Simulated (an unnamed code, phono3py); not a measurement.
# SnTe (Fm-3m): solver, mesh and scattering choices in phono3py, part 2 of 5

Aim: with force constants in hand, see how mesh, solver, isotopes and boundaries change the conductivity of SnTe.

The unnamed code and phono3py 4.10.0; DFT LDA, scalar-relativistic, plane waves, PAW; PAW set soft_1 (the session's first sound run).

So far, κ at 300 K (W/m/K): step 3 (relaxation-time solution) 5.39; step 5 (isotopes none) 5.56.

The database entry behind the starting cell differs from later determinations by our own check (about 0.3 % short), so it need not match the best structure at ambient conditions.

**6. Another q-mesh, third order supercell 3×3×3, supercell 6×6×6**

Level of this step: DFT LDA, scalar-relativistic, plane waves, PAW; PAW set soft_1; phono3py on the unnamed code's force constants (phono3py).

The q-mesh of the transport sums changes, with the same scattering terms.

Input file phono3py.yaml:

```yaml
phono3py:
  version: "4.10.0"
  frequency_unit_conversion_factor: 15.633302
  symmetry_tolerance: 1.00000e-05

physical_unit:
  atomic_mass: "AMU"
  length: "angstrom"

space_group:
  type: "Fm-3m"
  number: 225
  Hall_symbol: "-F 4 2 3"

primitive_matrix:
- [  1.000000000000000,  0.000000000000000,  0.000000000000000 ]
- [  0.000000000000000,  1.000000000000000,  0.000000000000000 ]
- [  0.000000000000000,  0.000000000000000,  1.000000000000000 ]

supercell_matrix:
- [   3,   0,   0 ]
- [   0,   3,   0 ]
- [   0,   0,   3 ]

# [primitive_cell block left out]
unit_cell:
  lattice:
  - [     0.000000000000000,     3.117845354600000,     3.117845354600000 ] # a
  - [     3.117845354600000,     0.000000000000000,     3.117845354600000 ] # b
  - [     3.117845354600000,     3.117845354600000,     0.000000000000000 ] # c
  points:
  - symbol: Sn # 1
    coordinates: [  0.000000000000000,  0.000000000000000,  0.000000000000000 ]
    mass: 118.710000
    reduced_to: 1
  - symbol: Te # 2
    coordinates: [  0.500000000000000,  0.500000000000000,  0.500000000000000 ]
    mass: 127.600000
    reduced_to: 2

# [supercell block left out]
phonon_supercell_matrix:
- [   6,   0,   0 ]
- [   0,   6,   0 ]
- [   0,   0,   6 ]

# [phonon_primitive_cell block left out]
# [phonon_supercell block left out]
```

On the command line:

```console
$ phono3py phono3py.yaml --mesh 3 3 3 --br --isotope --ts 100 300 600
```

The log of the run:

```text
Rust backend (phonors) using rayon (8 threads).
Running in phono3py.load mode.
Spglib version 2.8.0
----------------------------- General settings -----------------------------
Run mode: conductivity-RTA
HDF5 data compression filter: gzip
Crystal structure was read from "phono3py.yaml".
Supercell (dim): [3 3 3]
Phonon supercell (dim-fc2): [6 6 6]
Primitive matrix:
  [1. 0. 0.]
  [0. 1. 0.]
  [0. 0. 1.]
Spacegroup: Fm-3m (225)
Use -v option to watch primitive cell, unit cell, and supercell structures.
fc3 was read from "fc3.hdf5".
fc2 was read from "fc2.hdf5".
----------------------------- Force constants ------------------------------
Max drift of fc3: 0.00000300 (zyy) 0.00000300 (zyy) 0.00000300 (zyy)
Max drift of fc2: -0.00001500 (xx) -0.00001500 (xx)
--------------------------- Calculation settings ---------------------------
Non-analytical term correction (NAC): True
BZ integration: Tetrahedron-method
Temperature:  100.0  300.0  600.0
Cutoff frequency: 0.01
Mesh sampling: [ 3 3 3 ]
Generating grid system ... [ 3 3 3 ]
fc3-r2q-transformation over three atoms: True
--------------------------- Phonon calculations ----------------------------
Running harmonic phonon calculations...
-------------------- Lattice thermal conductivity (RTA) --------------------
Running heat capacity calculations...
Running velocity calculations...
Running isotope scattering calculations with tetrahedron method...
======================= Grid point 0 (1/4) =======================
q-point: ( 0.00  0.00  0.00)
Boundary mean free path (millimeter): 1000.000
Mass variance parameters: 3.34e-04 2.84e-04
Number of triplets: 4
Frequency     group velocity (x, y, z)     |gv|
  -0.002   (   0.000    0.000    0.000)    0.000
  -0.002   (   0.000    0.000    0.000)    0.000
  -0.002   (   0.000    0.000    0.000)    0.000
   0.860   (   0.000    0.000    0.000)    0.000
   0.860   (   0.000    0.000    0.000)    0.000
   0.860   (   0.000    0.000    0.000)    0.000
======================= Grid point 1 (2/4) =======================
q-point: ( 0.33  0.00  0.00)
Boundary mean free path (millimeter): 1000.000
Mass variance parameters: 3.34e-04 2.84e-04
Number of triplets: 6
Frequency     group velocity (x, y, z)     |gv|
   1.948   (  -9.649    9.649    9.649)   16.713
   1.948   (  -9.649    9.649    9.649)   16.713
   2.578   ( -14.259   14.259   14.259)   24.698
   3.170   (   0.097   -0.097   -0.097)    0.169
   3.170   (   0.097   -0.097   -0.097)    0.169
   4.026   (   8.839   -8.839   -8.839)   15.309
======================= Grid point 4 (3/4) =======================
q-point: ( 0.33  0.33  0.00)
Boundary mean free path (millimeter): 1000.000
Mass variance parameters: 3.34e-04 2.84e-04
Number of triplets: 6
Frequency     group velocity (x, y, z)     |gv|
   1.013   (  -0.000    0.000    2.436)    2.436
   1.013   (  -0.000    0.000    2.436)    2.436
   2.375   (   0.000   -0.000   -1.222)    1.222
   2.375   (   0.000   -0.000   -1.222)    1.222
   2.520   (   0.000   -0.000  -21.760)   21.760
   2.954   (   0.000   -0.000   -2.205)    2.205
======================= Grid point 5 (4/4) =======================
q-point: (-0.33  0.33  0.00)
Boundary mean free path (millimeter): 1000.000
Mass variance parameters: 3.34e-04 2.84e-04
Number of triplets: 8
Frequency     group velocity (x, y, z)     |gv|
   1.426   (  -0.611    0.611    0.000)    0.863
   2.005   ( -11.289   11.289    0.000)   15.965
   2.573   ( -20.124   20.124    0.000)   28.459
   2.578   (  -1.362    1.362    0.000)    1.926
   2.928   (  -3.430    3.430    0.000)    4.851
   3.456   (  -1.367    1.367    0.000)    1.934
=================== End of collection of collisions ===================
----------- Thermal conductivity (W/m-k) with tetrahedron method -----------
#  T(K)        xx         yy         zz         yz         xz         xy
  100.0      10.260     10.260     10.260      0.000      0.000     -0.000
  300.0       4.815      4.815      4.815      0.000      0.000     -0.000
  600.0       2.662      2.662      2.662      0.000      0.000     -0.000

Thermal conductivity related properties were written into
"kappa-m333.hdf5".
Summary of calculation was written in "phono3py.yaml".
```

It took 5.5 s on 8 threads of AMD EPYC 7R43, shared host; peak memory 0.13 GiB.

This step gave:

```
κ at 300 K            : 4.815 W/m/K
κ xx, yy, zz at 300 K : 4.815, 4.815, 4.815 W/m/K
```

W/m/K. Kappa, by row:

```
T (K)     xx     yy     zz  yz  xz  xy
  100  10.26  10.26  10.26   0   0   0
  300  4.815  4.815  4.815   0   0   0
  600  2.662  2.662  2.662   0   0   0
```

κ at 300 K goes from 5.39 in the base run to 4.82 W/(m K).

**7. Another q-mesh, third order supercell 3×3×3, supercell 6×6×6 (run 2)**

The q-mesh of the transport sums changes, with the same scattering terms.

phono3py.yaml is that of step 6.

On the command line:

```console
$ phono3py phono3py.yaml --mesh 7 7 7 --br --isotope --ts 100 300 600
```

The log of the run:

```text
Rust backend (phonors) using rayon (8 threads).
Running in phono3py.load mode.
Spglib version 2.8.0
----------------------------- General settings -----------------------------
Run mode: conductivity-RTA
HDF5 data compression filter: gzip
Crystal structure was read from "phono3py.yaml".
Supercell (dim): [3 3 3]
Phonon supercell (dim-fc2): [6 6 6]
Primitive matrix:
  [1. 0. 0.]
  [0. 1. 0.]
  [0. 0. 1.]
Spacegroup: Fm-3m (225)
Use -v option to watch primitive cell, unit cell, and supercell structures.
fc3 was read from "fc3.hdf5".
fc2 was read from "fc2.hdf5".
[...]
2.834   (  -9.461   11.418    0.000)   14.828
   3.215   (  -6.354   -8.089   -0.000)   10.286
=================== End of collection of collisions ===================
----------- Thermal conductivity (W/m-k) with tetrahedron method -----------
#  T(K)        xx         yy         zz         yz         xz         xy
  100.0      12.840     12.840     12.840      0.000      0.000     -0.000
  300.0       4.692      4.692      4.692      0.000      0.000     -0.000
  600.0       2.393      2.393      2.393      0.000      0.000     -0.000

Thermal conductivity related properties were written into
"kappa-m777.hdf5".
Summary of calculation was written in "phono3py.yaml".
```

It took 5.6 s on 8 threads; peak memory 0.13 GiB; 6.5 s of CPU time.

κ at 300 K goes from 5.39 in the base run to 4.69 W/(m K).

**8. Another q-mesh, third order supercell 3×3×3, supercell 6×6×6 (run 3)**

The q-mesh of the transport sums changes, with the same scattering terms.

phono3py.yaml is that of step 7.

On the command line:

```console
$ phono3py phono3py.yaml --mesh 9 9 9 --br --isotope --ts 100 300 600
```

The log of the run:

```text
Rust backend (phonors) using rayon (8 threads).
Running in phono3py.load mode.
Spglib version 2.8.0
----------------------------- General settings -----------------------------
Run mode: conductivity-RTA
HDF5 data compression filter: gzip
Crystal structure was read from "phono3py.yaml".
Supercell (dim): [3 3 3]
Phonon supercell (dim-fc2): [6 6 6]
Primitive matrix:
  [1. 0. 0.]
  [0. 1. 0.]
  [0. 0. 1.]
Spacegroup: Fm-3m (225)
Use -v option to watch primitive cell, unit cell, and supercell structures.
fc3 was read from "fc3.hdf5".
fc2 was read from "fc2.hdf5".
[...]
2.867   (   0.000   12.187  -14.394)   18.860
   3.122   (  -0.000   -7.695    0.779)    7.734
=================== End of collection of collisions ===================
----------- Thermal conductivity (W/m-k) with tetrahedron method -----------
#  T(K)        xx         yy         zz         yz         xz         xy
  100.0      14.106     14.106     14.106      0.000     -0.000     -0.000
  300.0       5.117      5.117      5.117      0.000     -0.000     -0.000
  600.0       2.608      2.608      2.608      0.000     -0.000     -0.000

Thermal conductivity related properties were written into
"kappa-m999.hdf5".
Summary of calculation was written in "phono3py.yaml".
```

Wall time 5.9 s (8 threads); peak memory 0.13 GiB; 9.7 s of CPU time.

W/m/K. Kappa, by row:

```
T (K)     xx     yy     zz  yz  xz  xy
  100  14.11  14.11  14.11   0   0   0
  300  5.117  5.117  5.117   0   0   0
  600  2.608  2.608  2.608   0   0   0
```

κ at 300 K goes from 5.39 in the base run to 5.12 W/(m K).

**9. Another q-mesh, third order supercell 3×3×3, supercell 6×6×6 (run 4)**

The q-mesh of the transport sums changes, with the same scattering terms.

phono3py.yaml is that of step 8.

On the command line:

```console
$ phono3py phono3py.yaml --mesh 13 13 13 --br --isotope --ts 100 300 600
```

The log of the run:

```text
Rust backend (phonors) using rayon (8 threads).
Running in phono3py.load mode.
Spglib version 2.8.0
----------------------------- General settings -----------------------------
Run mode: conductivity-RTA
HDF5 data compression filter: gzip
Crystal structure was read from "phono3py.yaml".
Supercell (dim): [3 3 3]
Phonon supercell (dim-fc2): [6 6 6]
Primitive matrix:
  [1. 0. 0.]
  [0. 1. 0.]
  [0. 0. 1.]
Spacegroup: Fm-3m (225)
Use -v option to watch primitive cell, unit cell, and supercell structures.
fc3 was read from "fc3.hdf5".
fc2 was read from "fc2.hdf5".
[...]
2.827   (   0.000   11.630  -11.644)   16.457
   3.108   (   0.000   -6.643    1.430)    6.796
=================== End of collection of collisions ===================
----------- Thermal conductivity (W/m-k) with tetrahedron method -----------
#  T(K)        xx         yy         zz         yz         xz         xy
  100.0      14.943     14.943     14.943      0.000      0.000     -0.000
  300.0       5.355      5.355      5.355      0.000      0.000     -0.000
  600.0       2.724      2.724      2.724      0.000      0.000     -0.000

Thermal conductivity related properties were written into
"kappa-m131313.hdf5".
Summary of calculation was written in "phono3py.yaml".
```

The job ended after 9.3 s (8 threads; peak memory 0.13 GiB).

κ at 300 K goes from 5.39 in the base run to 5.36 W/(m K).

**10. Another q-mesh, third order supercell 3×3×3, supercell 6×6×6 (run 5)**

The q-mesh of the transport sums changes, with the same scattering terms.

phono3py.yaml is that of step 9.

On the command line:

```console
$ phono3py phono3py.yaml --mesh 15 15 15 --br --isotope --ts 100 300 600
```

The log of the run:

```text
Rust backend (phonors) using rayon (8 threads).
Running in phono3py.load mode.
Spglib version 2.8.0
----------------------------- General settings -----------------------------
Run mode: conductivity-RTA
HDF5 data compression filter: gzip
Crystal structure was read from "phono3py.yaml".
Supercell (dim): [3 3 3]
Phonon supercell (dim-fc2): [6 6 6]
Primitive matrix:
  [1. 0. 0.]
  [0. 1. 0.]
  [0. 0. 1.]
Spacegroup: Fm-3m (225)
Use -v option to watch primitive cell, unit cell, and supercell structures.
fc3 was read from "fc3.hdf5".
fc2 was read from "fc2.hdf5".
[...]
2.804   (  -7.729   13.095    0.000)   15.206
   3.118   (  -1.024   -7.596   -0.000)    7.665
=================== End of collection of collisions ===================
----------- Thermal conductivity (W/m-k) with tetrahedron method -----------
#  T(K)        xx         yy         zz         yz         xz         xy
  100.0      15.049     15.049     15.049      0.000      0.000     -0.000
  300.0       5.377      5.377      5.377      0.000      0.000     -0.000
  600.0       2.734      2.734      2.734      0.000      0.000     -0.000

Thermal conductivity related properties were written into
"kappa-m151515.hdf5".
Summary of calculation was written in "phono3py.yaml".
```

Wall time 14 s (8 threads); peak memory 0.13 GiB.

W/m/K. Kappa, by row:

```
T (K)     xx     yy     zz  yz  xz  xy
  100  15.05  15.05  15.05   0   0   0
  300  5.377  5.377  5.377   0   0   0
  600  2.734  2.734  2.734   0   0   0
```

κ at 300 K goes from 5.39 in the base run to 5.38 W/(m K).

**11. Another q-mesh, third order supercell 3×3×3, supercell 6×6×6 (run 6)**

The q-mesh of the transport sums changes, with the same scattering terms.

phono3py.yaml is that of step 10.

On the command line:

```console
$ phono3py phono3py.yaml --mesh 19 19 19 --br --isotope --ts 100 300 600
```

The log of the run:

```text
Rust backend (phonors) using rayon (8 threads).
Running in phono3py.load mode.
Spglib version 2.8.0
----------------------------- General settings -----------------------------
Run mode: conductivity-RTA
HDF5 data compression filter: gzip
Crystal structure was read from "phono3py.yaml".
Supercell (dim): [3 3 3]
Phonon supercell (dim-fc2): [6 6 6]
Primitive matrix:
  [1. 0. 0.]
  [0. 1. 0.]
  [0. 0. 1.]
Spacegroup: Fm-3m (225)
Use -v option to watch primitive cell, unit cell, and supercell structures.
fc3 was read from "fc3.hdf5".
fc2 was read from "fc2.hdf5".
[...]
2.801   (  -6.531   11.247    0.000)   13.006
   3.108   (  -0.384   -6.365   -0.000)    6.377
=================== End of collection of collisions ===================
----------- Thermal conductivity (W/m-k) with tetrahedron method -----------
#  T(K)        xx         yy         zz         yz         xz         xy
  100.0      15.170     15.170     15.170      0.000      0.000     -0.000
  300.0       5.403      5.403      5.403      0.000      0.000     -0.000
  600.0       2.745      2.745      2.745      0.000      0.000     -0.000

Thermal conductivity related properties were written into
"kappa-m191919.hdf5".
Summary of calculation was written in "phono3py.yaml".
```

Elapsed: 37 s, on 8 threads; peak memory 0.13 GiB.

κ at 300 K goes from 5.39 in the base run to 5.40 W/(m K).

**12. Another q-mesh, third order supercell 3×3×3, supercell 6×6×6 (run 7)**

The q-mesh of the transport sums changes, with the same scattering terms.

phono3py.yaml is that of step 11.

On the command line:

```console
$ phono3py phono3py.yaml --mesh 25 25 25 --br --isotope --ts 100 300 600
```

The log of the run:

```text
Rust backend (phonors) using rayon (8 threads).
Running in phono3py.load mode.
Spglib version 2.8.0
----------------------------- General settings -----------------------------
Run mode: conductivity-RTA
HDF5 data compression filter: gzip
Crystal structure was read from "phono3py.yaml".
Supercell (dim): [3 3 3]
Phonon supercell (dim-fc2): [6 6 6]
Primitive matrix:
  [1. 0. 0.]
  [0. 1. 0.]
  [0. 0. 1.]
Spacegroup: Fm-3m (225)
Use -v option to watch primitive cell, unit cell, and supercell structures.
fc3 was read from "fc3.hdf5".
fc2 was read from "fc2.hdf5".
[...]
2.803   (  -0.000    7.960   -6.349)   10.181
   3.099   (  -0.000   -4.212    0.927)    4.313
=================== End of collection of collisions ===================
----------- Thermal conductivity (W/m-k) with tetrahedron method -----------
#  T(K)        xx         yy         zz         yz         xz         xy
  100.0      15.334     15.334     15.334      0.000      0.000     -0.000
  300.0       5.446      5.446      5.446      0.000      0.000     -0.000
  600.0       2.766      2.766      2.766      0.000      0.000     -0.000

Thermal conductivity related properties were written into
"kappa-m252525.hdf5".
Summary of calculation was written in "phono3py.yaml".
```

Elapsed: 2.6 min, on 8 threads; peak memory 0.14 GiB.

κ at 300 K goes from 5.39 in the base run to 5.45 W/(m K).

**13. Mesh convergence**

This step: DFT LDA, scalar-relativistic, plane waves, PAW; PAW set soft_1 (phono3py 4.10.0).

Series, by row:

```
mesh points along each axis  kappa at 100 K (W/m/K)  kappa at 300 K (W/m/K)  kappa at 600 K (W/m/K)  seconds
                          3                   10.26                   4.815                   2.662     5.46
                          7                   12.84                   4.692                   2.393     5.64
                          9                   14.11                   5.117                   2.608     5.92
                         13                   14.94                   5.355                   2.724     9.32
                         15                   15.05                   5.377                   2.734    14.02
                         19                   15.17                   5.403                   2.745    36.75
                         25                   15.33                   5.446                   2.766      155
```

(Continued in part 3 of 5.)

[Logs are printed without paths, hosts, clocks, repeated set-up lines and the standing remarks that a program may print on its own settings, such as how far it seeks lower states.]

[Hosts, paths, dates, database ids (printed as entryN), source tags and the programs' standing remarks are cut or masked in the printed files.]

[A step with changed settings may run another functional than the one named; its input shows which.]

[Pressures of single members of a volume series are the stress at the run's cutoff; with an incomplete basis they can lie off −dE/dV of the same runs, and they are not shown converged.]
